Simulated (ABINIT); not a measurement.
# Ca2Sn (Fm-3m): G0W0 with and without spin-orbit coupling, part 2 of 2

Wanted: the effect of spin-orbit coupling on the quasiparticle gap of Ca2Sn (Fm-3m).

ABINIT 10.8.3; PBEsol and many-body steps on it, plane waves. Known limits of the many-body steps: not at the basis limit; exchange with frozen shells missing; mesh may overstate the screening; screening head approximate; no spin-orbit coupling in some runs; coarse k mesh.

So far. Step 4 (Scalar-relativistic): The gap on the mesh goes from 0.63 eV to 1.13 eV, a correction of +0.49 eV. Step 5 (Empty states on the mesh, 2×2×2 mesh, 154 bands): On this mesh the gap is 0.519 eV.

## Step 7: With spin-orbit coupling

This step: G0W0 on PBEsol with spin-orbit coupling, plane waves, norm-conserving pseudopotentials.

run.abi

```
acell 3*1.0 Angstrom
rprim 
  0.000000000000 3.780530860000 3.780530860000
  3.780530860000 0.000000000000 3.780530860000
  3.780530860000 3.780530860000 0.000000000000
ntypat 2
znucl 20 50
natom 3
typat 1 1 2
xred 
  0.750000000000 0.750000000000 0.750000000000
  0.250000000000 0.250000000000 0.250000000000
  0.000000000000 0.000000000000 0.000000000000
pp_dirpath "pseudos"
pseudos "Ca.upf, Sn.upf"
ecut 32
nspinor 2
ngkpt 2 2 2
nshiftk 1
shiftk 0 0 0
kptopt 1
chksymbreak 0
istwfk *1
occopt 1
irdwfk 1
optdriver 4
nband 140
gwcalctyp 0
ecutsigx 32
symsigma 0
nkptgw 3
kptgw 
  0.5000000000 0.0000000000 0.0000000000
  0.5000000000 0.5000000000 0.0000000000
  0.0000000000 0.0000000000 0.0000000000
bdgw 
  31 38
  31 38
  31 40
ecuteps 3.6
irdscr 1
ppmodel 1
indata_prefix "in"
outdata_prefix "out"
tmpdata_prefix "tmp"
```

On the command line:

```
OMP_NUM_THREADS=1 mpirun -n 4 abinit run.abi > log
```

Numbers of over 12 decimals in the logs are rounded to 6 here.

Log:

```text
.Version 10.8.3 of ABINIT. v10.8.2 released Aug 2026.

 Symmetries : space group Fm -3 m (#225); Bravais cF (face-center cubic)
[... echo of the input left out ...]
== DATASET  1 ==================================================================
-   mpi_nproc: 4, omp_nthreads: 1 (-1 if OMP is not activated)

--- !DatasetInfo
iteration_state: {dtset: 1, }
dimensions: {natom: 3, nkpt: 3, mband: 140, nsppol: 1, nspinor: 2, nspden: 1, mpw: 6346, }
cutoff_energies: {ecut:  32.0, pawecutdg:  -1.0, }
electrons: {nelect:   3.40000000E+01, charge:   0.00000000E+00, occopt:   1.00000000E+00, tsmear:   1.00000000E-02, }

 SIGMA: Calculation of the GW corrections

 Based on a program developped by R.W. Godby, V. Olevano, G. Onida, and L. Reining.
 Incorporated in ABINIT by V. Olevano, G.-M. Rignanese, and M. Torrent.
.Using double precision arithmetic ; gwpc =  8

[... cell and pseudopotentials left out ...]
--------------------------------------------------------------------------------

 ==== K-mesh for the wavefunctions ====
 Number of points in the irreducible wedge :     3
[... list of points left out ...]
 Together with 48 symmetry operations and time-reversal symmetry
 yields     8 points in the full Brillouin Zone.

 ==== Q-mesh for screening function ====
 Number of points in the irreducible wedge :     3
[... list of points left out ...]
 Together with 48 symmetry operations and time-reversal symmetry
 yields     8 points in the full Brillouin Zone.

 vcoul_init : cutoff-mode = AUXILIARY_FUNCTION
 q-points for optical limit:   1
     1)      0.000010    0.000020    0.000030
 setmesh: FFT mesh size selected  =    54x   54x   54
          total number of points  =       157464

 Number of electrons calculated from density =   34.0000; Expected =   34.0000
[...]
Perturbative Calculation

--- !SelfEnergy_ee
iteration_state: {dtset: 1, }
kpoint     : [   0.500,    0.000,    0.000, ]
spin       : 1
KS_gap     :    2.187
QP_gap     :    3.121
Delta_QP_KS:    0.935
data: !SigmaeeData |
     Band     E0 <VxcDFT>   SigX SigC(E0)      Z dSigC/dE  Sig(E)    E-E0       E
       31   3.342 -10.376 -11.731   1.359   0.774  -0.292 -10.373   0.003   3.345
       32   3.342 -10.376 -11.731   1.359   0.774  -0.292 -10.373   0.003   3.345
       33   3.555 -10.336 -11.531   1.238   0.774  -0.291 -10.303   0.033   3.589
[...]
--- !SelfEnergy_ee
iteration_state: {dtset: 1, }
kpoint     : [   0.500,    0.500,    0.000, ]
spin       : 1
KS_gap     :    0.594
QP_gap     :    1.296
Delta_QP_KS:    0.702
data: !SigmaeeData |
     Band     E0 <VxcDFT>   SigX SigC(E0)      Z dSigC/dE  Sig(E)    E-E0       E
[...]
--- !SelfEnergy_ee
iteration_state: {dtset: 1, }
kpoint     : [   0.000,    0.000,    0.000, ]
spin       : 1
KS_gap     :    1.744
QP_gap     :    2.055
Delta_QP_KS:    0.311
data: !SigmaeeData |
     Band     E0 <VxcDFT>   SigX SigC(E0)      Z dSigC/dE  Sig(E)    E-E0       E
[...]
39   5.334 -11.391  -5.594  -4.052   0.760  -0.316 -10.065   1.325   6.660
       40   5.334 -11.391  -5.594  -4.053   0.760  -0.316 -10.066   1.325   6.659

 New Fermi energy :        1.500422E-01 Ha ,    4.082857E+00 eV

 === QP Band Gaps ===
  >>>> For spin  1
   Minimum direct gap =   1.2958 [eV], located at k-point      :   0.5000  0.5000  0.0000
   Fundamental gap    =   0.9886 [eV], Top of valence bands at :   0.5000  0.0000  0.0000
                                       Bottom of conduction at :   0.5000  0.5000  0.0000

== END DATASET(S) ==============================================================
================================================================================

 -outvars: echo values of variables after computation  --------
           etotal      0.0000000000E+00
            nband         140
             nkpt           3
          spgroup         225
 [... the other variables as echoed above ...]

 Calculation completed.
```

Elapsed: 57 s, on 4 MPI ranks of Arm Neoverse V2, shared host; peak memory 1.8 GiB.

Numbers from this step:

* G0W0 gap on the points computed: 0.988 eV
* starting gap on the mesh: 0.5186 eV
* k of the valence top: 0.5, 0, 0
* k of the conduction bottom: 0.5, 0.5, 0
* Z at the valence top: 0.774
* Z at the conduction bottom: 0.782
* least direct G0W0 gap on the computed points: 1.296 eV

Against G0W0 in ABINIT (2×2×2 mesh, 70 bands, screening to 98 eV, Godby-Needs plasmon pole), the gap moves by −0.137 eV.

## Step 8: The runs together

Times are wall times on 4 MPI ranks of Arm Neoverse V2, shared host, good to a factor of about two. A run's time includes the screening step that it read.

```tsv
run	mesh	bands	screening cutoff (eV)	DFT gap (eV)	gap on the mesh (eV)	direct (eV)	ε∞ used	time
scalar-relativistic	2×2×2	70	98	0.631	1.125	1.409	33.87	9.8 s
with spin-orbit coupling	2×2×2	140	98	0.519	0.988	1.296	36.77	76 s
```

## Step 9: Results

| Quantity | Value |
| --- | --- |
| scalar-relativistic | 1.125 eV |
| with spin-orbit coupling | 0.988 eV |
| known limits | not at the basis limit; exchange with frozen shells missing; mesh may overstate the screening; screening head approximate; no spin-orbit coupling in some runs; coarse k mesh |

**Reading.** With spin-orbit coupling: −0.137 eV against scalar-relativistic, −0.113 eV of it in the start. Bands and cutoff are finite, so the gap is not at the basis limit. The miss can reach some tenths of an eV and take either sign; the mesh is an error of its own. The 2×2×2 mesh is coarse for this cell, which bears on the long-range parts of exchange and screening. The norm-conserving file of at least one element keeps a d shell over frozen s and p shells of the same row. Exchange with those shells is missing from the self-energy, an error of 0.3 to 0.9 eV in cases checked, whose sign depends on which edge lies on those atoms. The RPA ε∞ on this mesh reaches over 25; with a narrow direct gap a coarse mesh can overstate it, and the correction is then too small. The long-wavelength limit of the screening leaves out the non-local commutator, which shifts ε∞.

[Paths, hosts, dates, memory and timing lines, banners, echoed tables and standing remarks are left out of the program output.]

[Logs are printed without paths, hosts, clocks, repeated set-up lines and the standing remarks that a program may print on its own settings, such as how far it seeks lower states.]

[Runs of the session that timed out or met a known fault of the program may be left out.]

[Hosts, paths, dates, database ids (printed as entryN), source tags and the programs' standing remarks are cut or masked in the printed files.]

[G0W0 gaps are taken among the corrected bands and points alone; a level outside them can change the order at an edge.]

[Where the unnamed code stands beside ABINIT at settings called matched, ABINIT's density can come from a denser mesh and the files from another edition; pairs whose starting gaps differed by over 0.03 eV were left out, so agreement reads better than it is.]
